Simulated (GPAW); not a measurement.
Planning a run of GPAW 26.7.0 on CsI (Pm-3m). The input:

```python
import json
import numpy as np
from gpaw.mpi import world
from gpaw import GPAW

calc = GPAW('gs.gpw').fixed_density(kpts={'size': (6, 6, 6), 'gamma': True},
    nbands=147,
    convergence={'bands': 126},
    txt='nscf.txt')
calc.write('full.gpw', mode='all')
res = {}
kpts = calc.get_ibz_k_points()
res['kpts'] = kpts
res['eigenvalues'] = [calc.get_eigenvalues(kpt=k) for k in range(len(kpts))]
res['n_electrons'] = calc.get_number_of_electrons()

if world.rank == 0:
    with open('result.json', 'w') as f:
        json.dump(res, f, default=lambda x: x.tolist())
```

```sh
mpirun -n 4 gpaw python run.py
```

The stored states that it reads are on a 6×6×6 mesh. Symmetry: Pm-3m, No. 221, cubic system. Conventional cell: a = 4.567 Å, b = 4.567 Å, c = 4.567 Å, α = 90.00°, β = 90.00°, γ = 90.00°. Nearest to Cs lie 8 I at 3.95 Å. Nearest to I lie 8 Cs at 3.95 Å. Farther neighbours and most contacts between anions are not listed.

**Question.** How long will it take on 4 MPI ranks of Arm Neoverse V1, shared host, and how much memory?

It took 50 s; on shared hardware allow 25 s to 1.7 min. Peak host memory was 0.8 GiB.

[Paths, hosts, dates, memory and timing lines, banners, echoed tables and standing remarks are left out of the program output.]

[Logs are printed without paths, hosts, clocks, repeated set-up lines and the standing remarks that a program may print on its own settings, such as how far it seeks lower states.]

[Runs of the session that timed out or met a known fault of the program may be left out.]

[Hosts, paths, dates, database ids (printed as entryN), source tags and the programs' standing remarks are cut or masked in the printed files.]
